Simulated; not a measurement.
## The antisite S_Zn in ZnS (F-43m) at charge −1

One charge state (−1) of a antisite in ZnS (F-43m), run in a cell of 54 host atoms with 1 Zn taken out and 1 S put in.

Main program and level: unnamed code; plane-wave PAW DFT, r2SCAN; relaxation and single points of a defect supercell at fixed charge in a uniform background.

### 1. The structure

The cell holds 54 atoms: 26 Zn and 28 S. Its edges and angles: a = 11.435 Å, b = 11.435 Å, c = 11.435 Å, α = 60.0°, β = 60.0°, γ = 60.0°. It derives from ZnS (space group F-43m). Nearest the centre at fractional (0.667, 0.333, 0.667): S47 at 0.00 Å, S22 at 2.33 Å, S40 at 2.33 Å, S24 at 2.33 Å, S28 at 2.33 Å, Zn43 at 3.81 Å, Zn35 at 3.81 Å, Zn11 at 3.81 Å. The cell carries charge −1.

Screening for the image-charge correction: ε∞ = 6.09, ε0 = 9.21, computed on the host (DFPT, PBEsol, on the r2SCAN cell), and a cell off the functional's own equilibrium shifts the ionic part.

The cell's shortest repeat is 11.4 Å.

The total moment is held at 1 μB.

### 2. Relaxation, r2SCAN

Random displacements of about 0.05 Å break the site symmetry at the start, so that the relaxation can reach a distorted minimum if there is one. Forces are taken at one point at (¼, ¼, ¼). The cell holds 1 electron more than the neutral one, with a uniform background that keeps it neutral on the whole. The electron count is odd, so at least one spin is unpaired; this run locks the moment at 1 μB.

The input, qm1_M1.relax/input.yaml:

```yaml
crystal:
  lattice:
    - [0.0, 8.08548368, 8.08548368]
    - [8.08548368, 0.0, 8.08548368]
    - [8.08548368, 8.08548368, 0.0]
  atoms:
    - { symbol: Zn, position: [0.0, 0.0, 0.0] }
    - { symbol: S, position: [0.25, 0.25, 0.25] }
    - { symbol: Zn, position: [0.0, 0.0, 0.33333333] }
    - { symbol: S, position: [0.25, 0.25, 0.58333333] }
    - { symbol: Zn, position: [0.0, 0.0, 0.66666667] }
    - { symbol: S, position: [0.25, 0.25, 0.91666667] }
    - { symbol: Zn, position: [0.0, 0.33333333, 0.0] }
    - { symbol: S, position: [0.25, 0.58333333, 0.25] }
    - { symbol: Zn, position: [0.0, 0.33333333, 0.33333333] }
    - { symbol: S, position: [0.25, 0.58333333, 0.58333333] }
    - { symbol: Zn, position: [0.0, 0.33333333, 0.66666667] }
    - { symbol: S, position: [0.25, 0.58333333, 0.91666667] }
    - { symbol: Zn, position: [0.0, 0.66666667, 0.0] }
    - { symbol: S, position: [0.25, 0.91666667, 0.25] }
    - { symbol: Zn, position: [0.0, 0.66666667, 0.33333333] }
    - { symbol: S, position: [0.25, 0.91666667, 0.58333333] }
    - { symbol: Zn, position: [0.0, 0.66666667, 0.66666667] }
    - { symbol: S, position: [0.25, 0.91666667, 0.91666667] }
    - { symbol: Zn, position: [0.33333333, 0.0, 0.0] }
    - { symbol: S, position: [0.58333333, 0.25, 0.25] }
    - { symbol: Zn, position: [0.33333333, 0.0, 0.33333333] }
    - { symbol: S, position: [0.58333333, 0.25, 0.58333333] }
    - { symbol: Zn, position: [0.33333333, 0.0, 0.66666667] }
    - { symbol: S, position: [0.58333333, 0.25, 0.91666667] }
    - { symbol: Zn, position: [0.33333333, 0.33333333, 0.0] }
    - { symbol: S, position: [0.58333333, 0.58333333, 0.25] }
    - { symbol: Zn, position: [0.33333333, 0.33333333, 0.33333333] }
    - { symbol: S, position: [0.58333333, 0.58333333, 0.58333333] }
    - { symbol: Zn, position: [0.33333333, 0.33333333, 0.66666667] }
    - { symbol: S, position: [0.58333333, 0.58333333, 0.91666667] }
    - { symbol: Zn, position: [0.33333333, 0.66666667, 0.0] }
    - { symbol: S, position: [0.58333333, 0.91666667, 0.25] }
    - { symbol: Zn, position: [0.33333333, 0.66666667, 0.33333333] }
    - { symbol: S, position: [0.58333333, 0.91666667, 0.58333333] }
    - { symbol: Zn, position: [0.33333333, 0.66666667, 0.66666667] }
    - { symbol: S, position: [0.58333333, 0.91666667, 0.91666667] }
    - { symbol: Zn, position: [0.66666667, 0.0, 0.0] }
    - { symbol: S, position: [0.91666667, 0.25, 0.25] }
    - { symbol: Zn, position: [0.66666667, 0.0, 0.33333333] }
    - { symbol: S, position: [0.91666667, 0.25, 0.58333333] }
    - { symbol: Zn, position: [0.66666667, 0.0, 0.66666667] }
    - { symbol: S, position: [0.91666667, 0.25, 0.91666667] }
    - { symbol: Zn, position: [0.66666667, 0.33333333, 0.0] }
    - { symbol: S, position: [0.91666667, 0.58333333, 0.25] }
    - { symbol: Zn, position: [0.66666667, 0.33333333, 0.33333333] }
    - { symbol: S, position: [0.91666667, 0.58333333, 0.58333333] }
    - { symbol: S, position: [0.66666667, 0.33333333, 0.66666667] }
    - { symbol: S, position: [0.91666667, 0.58333333, 0.91666667] }
    - { symbol: Zn, position: [0.66666667, 0.66666667, 0.0] }
    - { symbol: S, position: [0.91666667, 0.91666667, 0.25] }
    - { symbol: Zn, position: [0.66666667, 0.66666667, 0.33333333] }
    - { symbol: S, position: [0.91666667, 0.91666667, 0.58333333] }
    - { symbol: Zn, position: [0.66666667, 0.66666667, 0.66666667] }
    - { symbol: S, position: [0.91666667, 0.91666667, 0.91666667] }
  host:
    repeats: [3, 3, 3]
    atoms:
      - { symbol: Zn, position: [0.0, 0.0, 0.0] }
      - { symbol: S, position: [0.75, 0.75, 0.75] }
total_charge: -1
basis:
  ecutwfc: 500
  xc_grid: 2
hamiltonian:
  xc: r2scan
  pseudopotentials: { kind: paw, paw: { folder: soft_1 } }
kpoints:
  mp_grid: { grid: [1, 1, 1], shift: [0.25, 0.25, 0.25] }
magnetization:
  spin_polarized: true
  initial_magnetization: 1
  spin_locking: { lock_magnetization: hard }
scf:
  occupations: { method: fixed }
  max_iter: 100
output:
  forces: true
  charged_corrections:
    epsilon: 6.09
    static_epsilon: 9.21
    defect_position: [0.666667, 0.333333, 0.666667]
relax:
  f_tol: 0.02
  max_steps: 80
  random_displacement: { amplitude: 0.05, seed: 6399 }
checkpoint:
  write: "../qm1_M1.relax.run"
  compress: false
  write_wavefunctions: true
  write_every: 100000
```

Started as:

```
> dft run input.yaml --threads 4 --pin off --max-ram 15073MiB --backend cpu --events-out ev --progress --plain --runs-dir out
```

Numbers of over 12 decimals in the logs are rounded to 6 here.

The program printed:

```text
[... repeated set-up lines and file paths are left out, and long positions are rounded to six places ...]
Warning: This run holds its total moment fixed (magnetization.spin_locking.lock_magnetization: hard) and mixes its density by anderson or broyden (scf.mixing.algorithm, typed or taken by auto). [...]
Engine: dft, aarch64-unknown-linux-gnu
Pseudopotentials: kind: paw
Pseudopotential: Zn, paw, valence charge 12, recommended cutoff 500 eV (meta_gga), soft_1/Zn.paw
Pseudopotential: S, paw, valence charge 6, recommended cutoff 500 eV (meta_gga), soft_1/S.paw
Functional definition: r2SCAN
  parameter k0 = 0.174
  parameter k1 = 0.065
  parameter a1 = 4.9479
  exchange = r2scan_x(k0 = k0, k1 = k1, a1 = a1)
  correlation = r2scan_c
Crystal: 54 atoms, lattice volume = 1057.178 Å³
Basis set: ecut = 500 eV, 26813 PW (Γ), exchange–correlation on 180×180×180 points (8 copies of the dense FFT grid, shifted against one another)
Bands: 295, of which v1, the nominal top of the filled ones, is band 241 counted from 1 (240 counted from 0)
Symmetry: 1 space group operations
k-points: 1
Non-local potential: Zn, projectors of the file, l = 0: 2, l = 1: 2, l = 2: 3, l = 3: 1
Non-local potential: S, projectors of the file, l = 0: 2, l = 1: 2, l = 2: 1
PAW form: soft (Blöchl's): semilocal exchange-correlation on the pseudo side does not see the compensation charge
PAW frozen core: Zn, regenerated for the run's functional (the file was generated under x = pbe(κ = 0.804, μ = 0.219515), c = pbe(β = 0.066725))
PAW frozen core: S, regenerated for the run's functional (the file was generated under x = pbe(κ = 0.804, μ = 0.219515), c = pbe(β = 0.066725))
PAW one-centre angular grid: Zn, 590 points (default); XC on 160 Gauss nodes
PAW one-centre angular grid: S, 302 points (default); XC on 160 Gauss nodes
Initial density: superposition of atomic densities (chi_scale 0.1, normalization cell, long waves kept (reshape's long-wave potential 0.31 eV rms))
Starting moments: Σ|m| = 1 μB on 54 of 54 sites
Initial wavefunctions: pseudopotential atomic-orbital guess
Functional: x = r2scan, c = r2scan; τ floored in thin density (d = 2e-4 eV/Å³)
SCF iter   1: F=—  HF=-111868.383681 eV  |F-HF|=—  |Δ(HF+E_count)|=         —  Δρ=2.62e-2 (↑2.35e-2 ↓2.62e-2)  dr2=3.39e1  dr2_τ=1.54e-1  dr2_m=7.48e-2  M=1.000 μB ∫|m|=1.020 μB  β_m=1.20  ethr=3.10e-3  ⟨swp⟩=5.0  Hψ=2182  notcnv=0  defer=90
preconditioner: auto → Resta (q_TF=auto, 2.393 Å⁻¹)  ε∞=5.5  [insulator: Δε(μ)=0.052 eV  Ē_g=11.785 eV  n_scr=258 (ndim 8)  ℏωp=25.0 eV  f_vac=0.000  ε∞_Penn≈5.5]
spin=Collinear: Resta preconditioning applied to the charge; magnetization (m = ρ↑ − ρ↓) channel mixes plain (no charge-response kernel on spin).
SCF iter   2: F=—  HF=-111866.033064 eV  |F-HF|=—  |Δ(HF+E_count)|=    2.35e0  Δρ=1.49e-2 (↑1.49e-2 ↓1.47e-2)  dr2=6.58e0  dr2_τ=5.01e-2  dr2_m=8.74e-3  M=1.000 μB ∫|m|=1.151 μB  β_m=1.20  ethr=3.10e-3  ⟨swp⟩=3.0  Hψ=1080  notcnv=0  defer=104  κ⁻¹=1.0e0(r=1)
SCF iter   3: F=—  HF=-111865.919594 eV  |F-HF|=—  |Δ(HF+E_count)|=   1.13e-1  Δρ=9.86e-3 (↑9.78e-3 ↓9.86e-3)  dr2=3.09e0  dr2_τ=6.11e-3  dr2_m=2.29e-3  M=1.000 μB ∫|m|=1.226 μB  β_m=1.20  ethr=1.37e-3  ⟨swp⟩=2.0  Hψ=784  notcnv=0  defer=105  κ⁻¹=3.3e-2(r=2)
SCF iter   4: F=—  HF=-111866.060164 eV  |F-HF|=—  |Δ(HF+E_count)|=   1.41e-1  Δρ=4.57e-3 (↑4.57e-3 ↓4.21e-3)  dr2=6.09e-1  dr2_τ=4.09e-3  dr2_m=5.32e-2  M=1.000 μB ∫|m|=2.093 μB  β_m=1.20  ethr=6.42e-4  ⟨swp⟩=3.0  Hψ=978  notcnv=0  defer=104  κ⁻¹=6.0e-3(r=3)
SCF iter   5: F=—  HF=-111866.175679 eV  |F-HF|=—  |Δ(HF+E_count)|=   1.16e-1  Δρ=3.73e-3 (↑3.73e-3 ↓3.35e-3)  dr2=4.68e-1  dr2_τ=1.62e-3  dr2_m=1.85e-2  M=1.000 μB ∫|m|=2.229 μB  β_m=1.20  ethr=1.27e-4  ⟨swp⟩=3.0  Hψ=1132  notcnv=0  defer=105  κ⁻¹=1.1e-3(r=4)
SCF iter   6: F=—  HF=-111866.220705 eV  |F-HF|=—  |Δ(HF+E_count)|=   4.50e-2  Δρ=1.50e-3 (↑1.46e-3 ↓1.50e-3)  dr2=8.24e-2  dr2_τ=2.98e-4  dr2_m=2.08e-3  M=1.000 μB ∫|m|=2.399 μB  β_m=1.20  ethr=9.72e-5  ⟨swp⟩=4.5  Hψ=1410  notcnv=0  defer=105  κ⁻¹=3.6e-4(r=5)
SCF iter   7: F=—  HF=-111866.235390 eV  |F-HF|=—  |Δ(HF+E_count)|=   1.47e-2  Δρ=8.16e-4 (↑5.86e-4 ↓8.16e-4)  dr2=1.63e-2  dr2_τ=7.54e-5  dr2_m=9.99e-4  M=1.000 μB ∫|m|=2.399 μB  β_m=1.20  ethr=1.71e-5  ⟨swp⟩=3.5  Hψ=1511  notcnv=0  defer=105  κ⁻¹=1.8e-4(r=6)
SCF iter   8: F=—  HF=-111866.238981 eV  |F-HF|=—  |Δ(HF+E_count)|=   3.59e-3  Δρ=4.26e-4 (↑4.20e-4 ↓4.26e-4)  dr2=6.52e-3  dr2_τ=2.58e-5  dr2_m=9.00e-5  M=1.000 μB ∫|m|=2.366 μB  β_m=1.20  ethr=3.39e-6  ⟨swp⟩=3.5  Hψ=1460  notcnv=0  defer=105  κ⁻¹=9.1e-5(r=7)
SCF iter   9: F=—  HF=-111866.238765 eV  |F-HF|=—  |Δ(HF+E_count)|=   2.16e-4  Δρ=1.97e-4 (↑1.97e-4 ↓1.68e-4)  dr2=1.12e-3  dr2_τ=5.62e-6  dr2_m=4.19e-5  M=1.000 μB ∫|m|=2.365 μB  β_m=1.20  ethr=1.36e-6  ⟨swp⟩=2.5  Hψ=1052  notcnv=0  defer=105  κ⁻¹=3.7e-5(r=8)
SCF iter  10: F=—  HF=-111866.239053 eV  |F-HF|=—  |Δ(HF+E_count)|=   2.88e-4  Δρ=8.87e-5 (↑8.67e-5 ↓8.87e-5)  dr2=2.94e-4  dr2_τ=1.61e-6  dr2_m=5.93e-6  M=1.000 μB ∫|m|=2.371 μB  β_m=1.20  ethr=2.32e-7  ⟨swp⟩=3.0  Hψ=1450  notcnv=0  defer=105  κ⁻¹=2.8e-5(r=8)
SCF iter  11: F=—  HF=-111866.239145 eV  |F-HF|=—  |Δ(HF+E_count)|=   9.17e-5  Δρ=5.71e-5 (↑5.30e-5 ↓5.71e-5)  dr2=1.10e-4  dr2_τ=4.60e-7  dr2_m=3.16e-6  M=1.000 μB ∫|m|=2.369 μB  β_m=1.20  ethr=6.12e-8  ⟨swp⟩=2.5  Hψ=971  notcnv=0  defer=105  κ⁻¹=1.2e-5(r=8)
SCF iter  12: F=—  HF=-111866.239206 eV  |F-HF|=—  |Δ(HF+E_count)|=   6.14e-5  Δρ=2.77e-5 (↑2.30e-5 ↓2.77e-5)  dr2=2.51e-5  dr2_τ=1.10e-7  dr2_m=7.25e-7  M=1.000 μB ∫|m|=2.368 μB  β_m=1.20  ethr=2.28e-8  ⟨swp⟩=3.0  Hψ=1451  notcnv=0  defer=105  κ⁻¹=2.5e-5(r=8)
SCF iter  13: F=—  HF=-111866.239204 eV  |F-HF|=—  |Δ(HF+E_count)|=   2.14e-6  Δρ=1.42e-5 (↑1.30e-5 ↓1.42e-5)  dr2=5.99e-6  dr2_τ=2.56e-8  dr2_m=1.60e-7  M=1.000 μB ∫|m|=2.368 μB  β_m=1.20  ethr=2.08e-9  ⟨swp⟩=5.0  Hψ=2319  notcnv=0  κ⁻¹=1.1e-5(r=8)
SCF iter  14: F=-111866.239204 eV  HF=-111866.239204 eV  |F-HF|=3.85e-8  |Δ(HF+E_count)|=   2.24e-7  Δρ=8.11e-6 (↑7.69e-6 ↓8.11e-6)  dr2=1.50e-6  dr2_τ=6.05e-9  dr2_m=4.05e-8  M=1.000 μB ∫|m|=2.368 μB  ethr=1.25e-9  ⟨swp⟩=4.0  Hψ=2041  notcnv=0
SCF 1 converged in 14 iterations: F = -111866.239204 eV  dr2 = 1.50e-6
  greatest PAW one-centre occupation: 0.984 electrons in one spin orbital (limit 2), on the Zn atom at site 8 (counted from 0), in its partial waves of l = 2
relax step   1: F+E_penalty+E_count = -111866.23920390 eV  Δ(F+E_penalty+E_count) = +0.000e0 eV  max|allowed force component| = 1.851e0 eV/Å  Δτ_max = 0.0000 Å  (14 SCF iters, dr2 threshold 1.00e-5 eV, accepted)
[...]
SCF iter   6: F=—  HF=-111869.727085 eV  |F-HF|=—  |Δ(HF+E_count)|=   9.41e-7  Δρ=6.97e-6 (↑4.61e-6 ↓6.97e-6)  dr2=1.25e-6  dr2_τ=4.94e-9  dr2_m=3.33e-8  M=1.000 μB ∫|m|=1.161 μB  β_m=1.20  ethr=5.26e-10  ⟨swp⟩=2.5  Hψ=1184  notcnv=0  defer=100  κ⁻¹=7.1e-4(r=5)
SCF iter   7: F=—  HF=-111869.727085 eV  |F-HF|=—  |Δ(HF+E_count)|=   1.64e-7  Δρ=4.61e-6 (↑3.89e-6 ↓4.61e-6)  dr2=7.01e-7  dr2_τ=2.07e-9  dr2_m=5.02e-9  M=1.000 μB ∫|m|=1.161 μB  β_m=1.20  ethr=2.60e-10  ⟨swp⟩=3.0  Hψ=1185  notcnv=0  defer=100  κ⁻¹=1.9e-4(r=6)
SCF iter   8: F=—  HF=-111869.727085 eV  |F-HF|=—  |Δ(HF+E_count)|=   2.90e-8  Δρ=1.55e-6 (↑1.54e-6 ↓1.55e-6)  dr2=6.18e-8  dr2_τ=5.31e-10  dr2_m=1.18e-8  M=1.000 μB ∫|m|=1.161 μB  β_m=1.20  ethr=2.08e-11  ⟨swp⟩=3.0  Hψ=2533  notcnv=0  κ⁻¹=3.9e-5(r=7)
SCF iter   9: F=—  HF=-111869.727085 eV  |F-HF|=—  |Δ(HF+E_count)|=   5.82e-8  Δρ=1.42e-6 (↑5.41e-7 ↓1.42e-6)  dr2=2.40e-8  dr2_τ=1.42e-10  dr2_m=4.40e-9  M=1.000 μB ∫|m|=1.161 μB  β_m=1.20  ethr=1.29e-11  ⟨swp⟩=4.5  Hψ=2042  notcnv=0  κ⁻¹=1.7e-5(r=8)
SCF iter  10: F=—  HF=-111869.727085 eV  |F-HF|=—  |Δ(HF+E_count)|=   1.60e-8  Δρ=8.80e-7 (↑5.26e-7 ↓8.80e-7)  dr2=1.47e-8  dr2_τ=7.77e-11  dr2_m=8.61e-10  M=1.000 μB ∫|m|=1.161 μB  β_m=1.20  ethr=4.99e-12  ⟨swp⟩=4.0  Hψ=1987  notcnv=0  κ⁻¹=7.7e-6(r=8)
SCF iter  11: F=-111869.727085 eV  HF=-111869.727085 eV  |F-HF|=8.73e-10  |Δ(HF+E_count)|=   4.71e-9  Δρ=3.35e-7 (↑3.35e-7 ↓3.35e-7)  dr2=3.57e-9  dr2_τ=2.49e-11  dr2_m=1.07e-10  M=1.000 μB ∫|m|=1.161 μB  ethr=3.05e-12  ⟨swp⟩=4.0  Hψ=1987  notcnv=0
SCF 19 converged in 11 iterations: F = -111869.727085 eV  dr2 = 3.57e-9
relax step  19: F+E_penalty+E_count = -111869.72708544 eV  Δ(F+E_penalty+E_count) = -1.702e-4 eV  max|allowed force component| = 1.397e-2 eV/Å  Δτ_max = 0.0099 Å  (11 SCF iters, accepted)
NSCF: frozen V_eff on 1 k-points
the band table was solved once a step of the walk had ended and its energy, with any forces and stress, was formed, with the checks that follow a solve (2643 applications of the Hamiltonian). They found nothing against the state; [...]
iter 1 solved again at ethr=1.00e-12 eV; its pass at ethr=3.10e-3 eV (dr2=3.59e-9 eV) is discarded
SCF iter   1: F=—  HF=-111869.727085 eV  |F-HF|=—  |Δ(HF+E_count)|=         —  Δρ=3.35e-7 (↑3.35e-7 ↓3.35e-7)  dr2=3.57e-9  dr2_τ=2.49e-11  dr2_m=1.07e-10  M=1.000 μB ∫|m|=1.161 μB  β_m=1.20  ethr=1.00e-12  ⟨swp⟩=2.0  Hψ=2123  notcnv=0
SCF iter   2: F=-111869.727085 eV  HF=-111869.727085 eV  |F-HF|=6.40e-10  |Δ(HF+E_count)|=  6.69e-10  Δρ=2.50e-7 (↑2.50e-7 ↓2.44e-7)  dr2=2.30e-9  dr2_τ=1.16e-11  dr2_m=8.75e-12  M=1.000 μB ∫|m|=1.161 μB  ethr=1.00e-12  ⟨swp⟩=3.0  Hψ=1081  notcnv=0
SCF 20 converged in 2 iterations: F = -111869.727085 eV  dr2 = 2.30e-9
NSCF: frozen V_eff on 1 k-points
the band table was solved once a step of the walk had ended and its energy, with any forces and stress, was formed, with the checks that follow a solve (1808 applications of the Hamiltonian). They found nothing against the state; [...]
SCF converged after 2 iterations
Stability not checked: this state was not tested for a lower state beside it, because the mixer in use, unlike msr1, does not test its closes by its own steps (another_mixer; see scf.mixing.algorithm and scf.lower_state_search)
Magnetization: 1.0000 μB (241.0000 up, 240.0000 down)
Absolute magnetization: 1.1636 μB (∫|ρ↑−ρ↓|, with the PAW one-centre terms)
Spin contamination: 0.0062 ħ² per cell (⟨S²⟩ above its minimum at these occupations)
Per-site moments (μB) at R_I (Å): [(-1.5010887535444336e-5, 0.962036), (0.00190173, 0.957146), (2.5783860063850993e-6, 0.961837), [... 51 left out ...]
Free energy (F): -111869.727085 eV
Harris-Foulkes:  -111869.727085 eV  (|F-HF|=6.40e-10)
Internal energy: -111869.727085 eV  (E = F + TS)
E sigma→0 (E₀):  -111869.727085 eV
Fermi energy:    6.413749 (↑ 6.271349, ↓ 6.413749) eV
--- Per-component energies (eV) ---
  E_band       = -48.891438
  E_kinetic    = 6782.805115
  E_local      = -59738.977783  (includes V_loc(G=0)·N_el)
  E_nonlocal   = 22456.958275
  E_hartree    = 22872.033786
  E_xc         = -4181.607440
  E_vxc        = -3846.264739  (∫ρ·V_xc dr)
  E_paw        = -67105.824912  (= ΣΔE_a)
  E_vpaw       = -11634.194852  (= ΣTr[D̂ρ^β])
  E_aug_tail   = 0.001836  (compensation charges beyond the density's cutoff)
  E_vtau       = 186.713574  (kinetic-family band-sum trace: ∫τ·v_τ [+ j·A + Jᵃ·Aᵃ] dr)
  E_ewald      = -32947.294456
  E_core_change = -7.821507  (= ΣΔE_core)
  E_smearing   = -0.000000  (= −TS)
  E_closure    = -0.000000  (closes the sum)
  E_deformation_potential = -11.912295  (in the stress; not in F)
  Σ components = -111869.727085   (vs F -111869.727085, Δ=0.00e0)
--- Forces (eV/Å), atoms counted from 1 ---
  atom   1  Zn     0.00024704    -0.00055135     0.00044198
  atom   2  S      0.00422235    -0.00123185    -0.00441612
  [... 8 atoms left out ...]
  atom  11  Zn     0.00377086     0.00586736     0.00145781
  [... 10 atoms left out ...]
  atom  22  S     -0.00177713    -0.00505991    -0.00036313
  [... 1 atom left out ...]
  atom  24  S      0.00070251    -0.00132003    -0.00911624
  atom  25  Zn    -0.00478001     0.00709838     0.00237450
  [... 2 atoms left out ...]
  atom  28  S      0.00447292    -0.00868354     0.00349681
  [... 6 atoms left out ...]
  atom  35  Zn    -0.00193047     0.00247516    -0.00435063
  [... 4 atoms left out ...]
  atom  40  S      0.01049548    -0.00020341    -0.00812170
  [... 2 atoms left out ...]
  atom  43  Zn    -0.00858041    -0.00514213     0.00799339
  [... 3 atoms left out ...]
  atom  47  S     -0.00426970     0.01397190     0.01086356
  [... 5 atoms left out ...]
  atom  53  Zn     0.00281791     0.00319074     0.00115662
  [... 1 atom left out ...]
  max |Σ_I F_I| component: 1.22e-3 eV/Å
--- Charged-cell corrections in eV (Makov–Payne, q = -1.000 e, ε = 9.210) ---
  F (periodic)     = -111869.727085  (uncorrected; the corrections below are reported, never added to it)
  E_corr1          = +0.221642  (monopole, q²α_M/2εL)
  F Makov-Payne    = -111869.505443  (F + E_corr1; no measured alignment; for a localised charge, not one spread in a band: unchecked)
  no potential alignment in this run, which stands beside a crystal: run the host's input off dft write-host-input, and read the two finished runs by dft place-levels (neither reads a slab, a wire or a sheet, whose cell leaves a vacuum)
--- Band table (eV) ---
  k-point 0 ↑: bands = ["-8.7916", "-8.0325", "-7.7019", "-7.5832", [... 287 left out ...] "12.7000", "12.8535", "12.8714", "12.9620"]
  k-point 0 ↓: bands = ["-8.5353", "-8.0067", "-7.6936", "-7.5651", [... 287 left out ...] "12.7079", "12.8580", "12.8787", "12.9698"]
--- Relaxed structure (19 steps of the walk, 17 accepted, 0 SCFs on fresh bases) ---
  F+E_penalty+E_count = -111869.72708544 eV   max|allowed force component| = 1.397e-2 eV/Å
  atoms:
    - { symbol: Zn, position: [-0.002587, 0.001752, -0.001375] }
    - { symbol: S, position: [0.251140, 0.249537, 0.248303] }
    [... 8 atoms left out ...]
    - { symbol: Zn, position: [0.003000, 0.334387, 0.664706] }
    [... 10 atoms left out ...]
    - { symbol: S, position: [0.582985, 0.253067, 0.583410] }
    [... 1 atom left out ...]
    - { symbol: S, position: [0.560893, 0.243698, 0.959078] }
    - { symbol: Zn, position: [0.318052, 0.340489, 0.000335] }
    [... 2 atoms left out ...]
    - { symbol: S, position: [0.583970, 0.576922, 0.584917] }
    [... 6 atoms left out ...]
    - { symbol: Zn, position: [0.339467, 0.662822, 0.661216] }
    [... 4 atoms left out ...]
    - { symbol: S, position: [0.951003, 0.245809, 0.561839] }
    [... 2 atoms left out ...]
    - { symbol: Zn, position: [0.665759, 0.335993, 0.007918] }
    [... 3 atoms left out ...]
    - { symbol: S, position: [0.717961, 0.292995, 0.739774] }
    [... 5 atoms left out ...]
    - { symbol: Zn, position: [0.663617, 0.661993, 0.664222] }
    [... 1 atom left out ...]
```

The job ended after 22 min (4 threads of Arm Neoverse V2, shared host; peak memory 4.9 GiB; 88 min of CPU time).

[end of part 1 of 2]

[Logs are printed without paths, hosts, clocks, repeated set-up lines and the standing remarks that a program may print on its own settings, such as how far it seeks lower states.]

[Hosts, paths, dates, database ids (printed as entryN), source tags and the programs' standing remarks are cut or masked in the printed files.]

[A defect's name tells the site on which it was built; relaxed atoms can leave that site.]

[For some hosts the program warned that the k-mesh of the response run may be too coarse for force constants and the static dielectric constant; such warnings are not shown here.]
